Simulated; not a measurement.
# B_i (void) (+1) in a 54-atom cell of ZnS (F-43m), part 2 of 2

Wanted: the geometry of B_i (void) at charge +1 in ZnS (F-43m), and the states that it brings. We take a cell of 54 host atoms with 1 B put in.

Plane-wave PAW DFT, r2SCAN; relaxation and single points of a defect supercell at fixed charge in a uniform background.

So far: Set-up; Geometry, r2SCAN.

## (2) Geometry, r2SCAN (continued)

Level of this step: plane-wave PAW DFT, r2SCAN; relaxation of all atoms of a defect supercell at fixed charge in a uniform background; PAW set soft_1.

Relaxation path:

```
step  energy less that of the first step (eV)  largest force component (eV/Å)
   1                                   0.0000                          0.7536
   2                                  -0.5505                          0.3839
   3                                  -0.7787                          0.2241
   4                                  -0.8146                          0.2358
   5                                  -0.9320                          0.2942
   6                                  -1.0105                          1.0457
   7                                  -1.1194                          0.2074
   8                                  -1.1884                          0.1555
   9                                  -1.1907                          0.4195
  10                                  -1.2108                          0.1809
  11                                  -1.2304                          0.1354
  12                                  -1.2414                          0.1042
  13                                  -1.2485                          0.1054
  14                                  -1.2557                          0.0330
  15                                  -1.2582                          0.0248
  16                                  -1.2591                          0.0236
  17                                  -1.2599                          0.0298
  18                                  -1.2603                          0.0467
  19                                  -1.2614                          0.0148
  20                                  -1.2614                          0.0148
```

The atoms that moved most (Å, from the sites as typed, ahead of the random displacement, the mean shift of all atoms taken out):

```
atom      dx      dy      dz  length
 B55   0.094   0.948   0.094   0.957
 Zn5  -0.336   0.427  -0.335   0.638
Zn13   0.324  -0.233  -0.305   0.502
Zn35  -0.304  -0.235   0.323   0.502
 S16  -0.069  -0.006   0.196   0.208
 S54   0.195  -0.005  -0.070   0.207
 S40  -0.114   0.129  -0.115   0.207
Zn31   0.140   0.031   0.140   0.201
```

The largest force component ends at 0.0148 eV/Å, within the tolerance of 0.02 eV/Å. The energy fell by 1.26 eV, counted from the randomly displaced start.

Neighbours of B55 at the end:

```
atom  distance (Å)
 S12         1.750
 Zn5         2.275
Zn35         2.357
Zn13         2.359
 S54         2.958
 S16         2.959
 S48         3.007
 S10         3.007
```

Among the atoms that came to bonding distance: S12–B55 1.75 Å (from 2.70).

## (3) Single point on the relaxed structure

Defect states can disperse in a cell of this size, so the energy is taken again at a 2×2×2 shifted mesh, on the relaxed structure. This run also reports how far each state near the gap is spread.

The sampling is now a 2×2×2 shifted mesh.

File qp1.point/input.yaml:

```yaml
crystal:
  checkpoint: "../qp1.relax.run"
  host: checkpoint
total_charge: 1
basis:
  ecutwfc: 500
  xc_grid: 2
hamiltonian:
  xc: r2scan
  pseudopotentials: { kind: paw, paw: { folder: soft_1 } }
kpoints:
  mp_grid: { grid: [2, 2, 2], shift: [0.5, 0.5, 0.5] }
scf:
  occupations: { method: fermi_dirac, width: 0.01 }
  max_iter: 100
output:
  forces: true
  eigenvalues: true
  charged_corrections:
    epsilon: 6.09
    static_epsilon: 9.21
    defect_position: [0.083333, 0.75, 0.75]
  eigenstates: { localisation: true }
  populations: true
  band_densities: [{ bands: [v1, v1] }, { bands: [c1, c1] }]
  write_density: true
  write_potential: true
  volumetric_format: npy
checkpoint:
  read: "../qp1.relax.run"
  write: "../qp1.point.run"
  compress: false
  write_wavefunctions: false
  write_every: 100000
```

The run is started by

```sh
> dft run input.yaml --threads 4 --pin off --max-ram 15073MiB --backend cpu --events-out ev --progress --plain --runs-dir out
```

Numbers of over 12 decimals in the logs are rounded to 6 here.

Output:

```text
[...]
crystal.checkpoint: the structure is that of <dir>, a `relax` run, at its step 20: its result, under r2scan at a charge of 1 e; 55 atoms read, 0 with a starting moment; crystal.structure_sha256 for this input is
[...]
Crystal: 55 atoms, lattice volume = 1057.178 Å³
Basis set: ecut = 500 eV, 26813 PW (Γ), exchange–correlation on 180×180×180 points (8 copies of the dense FFT grid, shifted against one another)
Bands: 299, of which v1, the nominal top of the filled ones, is band 244 counted from 1 (243 counted from 0)
Symmetry: 1 space group operations
[...]
k-points: 4 of 8 (time reversal used)
[...]
SCF iter   9: F=-114461.786164 eV  HF=-114461.786164 eV  |F-HF|=1.34e-9  |Δ(HF+E_count)|=   3.85e-8  Δρ=1.66e-6  dr2=2.24e-8  dr2_τ=4.14e-10  ethr=2.05e-11  ⟨swp⟩=20.0  Hψ=12403  notcnv=0
SCF 1 converged in 9 iterations: F = -114461.786164 eV  dr2 = 2.24e-8
[...]
SCF converged after 9 iterations
Free energy (F): -114461.786164 eV
[...]
Internal energy: -114461.786164 eV  (E = F + TS)
E sigma→0 (E₀):  -114461.786164 eV
Fermi energy:    6.974269 eV
[...]
--- Forces (eV/Å), atoms counted from 1 ---
  atom   1  Zn     0.02463841     0.02474991     0.03232623
  atom   2  S      0.02110546    -0.03024976    -0.06501320
  [... 2 atoms left out ...]
  atom   5  Zn     0.01344835     0.03124704     0.00946552
  [... 4 atoms left out ...]
  atom  10  S     -0.08939037    -0.05745121    -0.04677352
  [... 1 atom left out ...]
  atom  12  S      0.04055647     0.20336194     0.04218667
  atom  13  Zn    -0.00168600     0.01376297     0.00402884
  [... 3 atoms left out ...]
  atom  17  Zn     0.03085503     0.06333738     0.03057903
  [... 17 atoms left out ...]
  atom  35  Zn     0.00220142     0.01423089     0.00092477
  [... 12 atoms left out ...]
  atom  48  S     -0.04594731    -0.05606901    -0.08817661
  [... 3 atoms left out ...]
  atom  52  S     -0.02197048    -0.04953029    -0.02216604
  [... 1 atom left out ...]
  atom  54  S      0.02640895    -0.05491973     0.07821428
  atom  55  B     -0.02622372    -0.07107506    -0.02863011
  max |Σ_I F_I| component: 5.23e-4 eV/Å
--- Charged-cell corrections in eV (Makov–Payne, q = +1.000 e, ε = 6.090 of the electrons, 9.210 with the ions) ---
[...]
E_corr1          = +0.335193  (monopole, q²α_M/2εL)
  F Makov-Payne    = n/a  (the rows are of the electrons' constant alone; dft place-levels tells what screens the charge)
[...]
--- Band table (eV) ---
[...]
[... further k-points left out ...]
--- Löwdin populations: 55 sites ---
  site symbol       q [e]
     0     Zn     10.6665
     1      S      7.1146
  [... 2 atoms left out ...]
     4     Zn     10.6291
  [... 4 atoms left out ...]
     9      S      7.0462
  [... 1 atom left out ...]
    11      S      6.3000
    12     Zn     10.6534
  [... 3 atoms left out ...]
    16     Zn     10.6627
  [... 17 atoms left out ...]
    34     Zn     10.6533
  [... 12 atoms left out ...]
    47      S      7.0462
  [... 3 atoms left out ...]
    51      S      7.1102
  [... 1 atom left out ...]
    53      S      7.0407
    54      B      3.7720
  spilling = 0.010444 (of n_electrons = 488.000000)
--- Band densities, each state counted as filled ---
  window                                       electrons  max residual (eV)  cut levels
  bands: [v1, v1]                               2.000000             2.9e-9           0
  bands: [c1, c1]                               2.000000             2.0e-4           0
```

Run time: 8.4 min. Hardware: 4 threads of AMD EPYC 7571, shared host; peak memory 7.2 GiB.

Under r2SCAN at a 2×2×2 shifted mesh the largest force component on this structure is 0.20 eV/Å, so it isn't at rest in these settings.

States next to the filling edge at the first k-point, on the run's own zero (eigenstates.tsv). The participation number counts the atoms that a state is spread over, of 55; bands count from 0.

```
spin  band  energy (eV)  occupation  participation  largest share on  share
both   238        5.120        2.00           33.3               S40   0.08
both   239        5.188        2.00           41.1               S40   0.04
both   240        5.211        2.00           28.2               S40   0.13
both   241        5.600        2.00           38.3               S40   0.05
both   242        5.607        2.00           39.2               S20   0.04
both   243        5.793        2.00            8.0               B55   0.30
both   244        7.922        0.00            6.0               B55   0.32
both   245        8.037        0.00            4.5               B55   0.45
both   246        8.886        0.00           52.5              Zn31   0.03
both   247        9.488        0.00           33.1              Zn13   0.08
both   248        9.659        0.00           43.1              Zn23   0.04
```

Under r2SCAN at the first k-point of a 2×2×2 shifted mesh, the highest filled state is spread over 8 of 55 atoms, and the lowest empty one, 2.13 eV above it, is spread over 6 of 55 atoms.

Löwdin populations of the atoms near the centre, and their excess over far atoms of the same element, which can also hold differences between inequivalent host sites (the log counts sites from 0):

```
atom  distance from the centre (Å)  electrons  excess
 B55                          0.95      3.772       -
 Zn5                          1.71     10.629  -0.043
Zn17                          2.38     10.663  -0.009
Zn13                          2.59     10.653  -0.019
Zn35                          2.60     10.653  -0.019
 S12                          2.69      6.300  -0.820
 S52                          2.70      7.110  -0.009
 S48                          2.74      7.046  -0.073
```

Smooth density of the highest filled band in the ac plane at fractional y = 0.750, through the centre, with atoms of B within 0.45 Å of it.

Ten steps, logarithmic in the rise over the least value, from '_' (0.00 Å⁻³) to '@' (0.37 Å⁻³), each cell a mean:
```
________________________________________________________________
......__________________________________________________________
--====--..____________________________________________________::
++##%%##++::__________________________________________________--
++##@@@@%%**--________________________________________________::
==**%%@@@@%%**--______________________________________________..
..==**##%%%%**==..______________________________________________
__..--==++**++--..______________________________________________
______..::::::..________________________________________________
________________________________________________________________
________________________________________________________________
________________________________________________________________
________________________________________________________________
________________________________________________________________
________________________________________________________________
________________________________________________________________
________________________________________________________________
________________________________________________________________
________________________________________________________________
________________________________________________________________
________________________________________________________________
________________________________________________________________
________________________________________________________________
________________________________________________________________
```
Columns run along a (11.4 Å), rows up along c (11.4 Å). Atoms in or near the plane, at fractional coordinates: B at (0.14, 0.81).

Smooth density of the lowest empty band in the ac plane at fractional y = 0.750, through the centre, with atoms of B within 0.45 Å of it.

Values in Å⁻³, 13 rows by 16 columns, each cell a mean:
```
0.03 0.01 0.00 0.00 0.00 0.00 0.00 0.00 0.00 0.00 0.00 0.00 0.00 0.00 0.00 0.01
0.09 0.11 0.02 0.00 0.00 0.00 0.00 0.00 0.00 0.00 0.00 0.00 0.00 0.00 0.00 0.02
0.03 0.08 0.06 0.04 0.00 0.00 0.00 0.00 0.00 0.00 0.00 0.00 0.00 0.00 0.00 0.00
0.00 0.01 0.09 0.12 0.03 0.00 0.00 0.00 0.00 0.00 0.00 0.00 0.00 0.00 0.00 0.00
0.00 0.00 0.01 0.04 0.03 0.01 0.00 0.00 0.00 0.00 0.00 0.00 0.00 0.00 0.00 0.00
0.00 0.00 0.00 0.00 0.00 0.00 0.00 0.00 0.00 0.00 0.00 0.00 0.00 0.00 0.00 0.00
0.00 0.00 0.00 0.00 0.00 0.00 0.00 0.00 0.00 0.00 0.00 0.00 0.00 0.00 0.00 0.00
0.00 0.00 0.00 0.00 0.00 0.00 0.00 0.00 0.00 0.00 0.00 0.00 0.00 0.00 0.00 0.00
0.00 0.00 0.00 0.00 0.00 0.00 0.00 0.00 0.00 0.00 0.00 0.00 0.00 0.00 0.00 0.00
0.00 0.00 0.00 0.00 0.00 0.00 0.00 0.00 0.00 0.00 0.00 0.00 0.00 0.00 0.00 0.00
0.00 0.00 0.00 0.00 0.00 0.00 0.00 0.00 0.00 0.00 0.00 0.00 0.00 0.00 0.00 0.00
0.00 0.00 0.00 0.00 0.00 0.00 0.00 0.00 0.00 0.00 0.00 0.00 0.00 0.00 0.00 0.00
0.00 0.00 0.00 0.00 0.00 0.00 0.00 0.00 0.00 0.00 0.00 0.00 0.00 0.00 0.00 0.01
```
Columns run along a (11.4 Å), rows up along c (11.4 Å). Atoms in or near the plane, at fractional coordinates: B at (0.14, 0.81).

Valence density in the ac plane at fractional y = 0.750, through the centre, with atoms of B within 0.45 Å of it. It is the smooth field of the valence electrons, not physical close to the nuclei.

Values in e/Å³, 13 rows by 16 columns, each cell a mean:
```
0.2 0.1 0.0 0.1 0.5 1.0 0.3 0.1 0.1 0.3 0.7 0.2 0.1 0.1 0.4 0.7
0.2 0.3 0.2 0.1 0.1 0.2 0.1 0.1 0.1 0.1 0.2 0.1 0.1 0.1 0.1 0.1
0.2 0.6 0.5 0.2 0.1 0.0 0.0 0.0 0.1 0.1 0.0 0.0 0.0 0.1 0.1 0.1
0.1 0.3 0.4 0.3 0.1 0.1 0.0 0.0 0.1 0.2 0.2 0.0 0.0 0.1 0.2 0.2
0.3 0.1 0.1 0.1 0.4 0.6 0.2 0.0 0.1 0.4 0.7 0.2 0.1 0.1 0.2 0.6
0.3 0.1 0.1 0.1 0.3 1.1 0.5 0.1 0.1 0.1 0.3 0.2 0.1 0.1 0.1 0.2
0.0 0.0 0.1 0.1 0.1 0.1 0.2 0.1 0.1 0.1 0.1 0.0 0.0 0.1 0.1 0.1
0.0 0.0 0.0 0.1 0.1 0.1 0.0 0.0 0.1 0.1 0.1 0.0 0.0 0.1 0.1 0.1
0.3 0.1 0.0 0.2 0.5 0.4 0.1 0.0 0.1 0.4 0.5 0.1 0.0 0.1 0.3 0.6
0.4 0.1 0.1 0.1 0.3 0.5 0.2 0.1 0.1 0.2 0.5 0.3 0.1 0.1 0.1 0.4
0.1 0.1 0.1 0.1 0.1 0.1 0.1 0.1 0.1 0.1 0.1 0.1 0.1 0.1 0.1 0.1
0.0 0.0 0.0 0.1 0.1 0.1 0.0 0.0 0.1 0.1 0.1 0.0 0.0 0.1 0.2 0.1
0.1 0.0 0.0 0.2 0.6 0.4 0.1 0.0 0.1 0.4 0.3 0.1 0.0 0.2 0.9 0.6
```
Columns run along a (11.4 Å), rows up along c (11.4 Å). Atoms in or near the plane, at fractional coordinates: B at (0.14, 0.81).

From the caveats of place-levels on the r2SCAN run of this state at a 2×2×2 shifted mesh, each cut to its opening words:

- charge +1: its alignment with the host at atomic sites is doubtful: the mean over the far sites moves by +0.0637 eV from their farther parts to their nearer, more than [...]
- charge +1: the far atoms show a dipole or second moment of the defect's charge, for which the correction takes or leaves out 0.206 eV: further moments aren't read, and [...]

## (4) Results

| Item | Value |
| --- | --- |
| charge | +1 |
| total moment | none, the run has no spin polarisation |
| energy gained in the first finished relaxation of this state as set up | 1.26 eV, from the start as set up |
| largest displacement from the places given at the start | 0.96 Å |
| neighbours of B55 | S 1.75, Zn 2.27, Zn 2.36, Zn 2.36, S 2.96, S 2.96, S 3.01, S 3.01 Å |
| highest filled state at the first k-point | spread over 8 of 55 atoms |
| lowest empty state at the first k-point | 2.13 eV above it, spread over 6 of 55 atoms |

At charge +1 the cell relaxes by 1.26 eV from its start (a figure that depends in part on that start) in its first finished relaxation; after the last one (r2SCAN) atoms stand up to 0.96 Å from the places given at the start; at the first k-point the highest filled state is spread over 8 of 55 atoms and the lowest empty one lies 2.13 eV above it. place-levels (r2SCAN) holds charge +1 at 0 μB, and puts (+2/+1) at 1.55 eV (no change of the lowest state) and (+1/0) at 1.12 eV (no change of the lowest state) above the valence top, with a gap of 2.70 eV. The energy fell by 1.261 eV from the randomly displaced start; against the sites as typed, B55 ends farthest off, by 0.96 Å, once the mean shift is taken out. B55 ends 0.95 Å from where it was put, so the defect's name tells the start alone. Against a neutral run at the same places, place-levels reads the difference in charge as narrow (1.07 Å where it is widest against the cell, wide from 1.62 Å); the carrier so read can be that of either run. What this leaves open: r2SCAN makes the gap too small and tends to spread out bound carriers; force components of up to 0.20 eV/Å remain in a run at the final settings.

[Logs are printed without paths, hosts, clocks, repeated set-up lines and the standing remarks that a program may print on its own settings, such as how far it seeks lower states.]

[Hosts, paths, dates, database ids (printed as entryN), source tags and the programs' standing remarks are cut or masked in the printed files.]

[A defect's name tells the site on which it was built; relaxed atoms can leave that site.]

[For some hosts the program warned that the k-mesh of the response run may be too coarse for force constants and the static dielectric constant; such warnings are not shown here.]
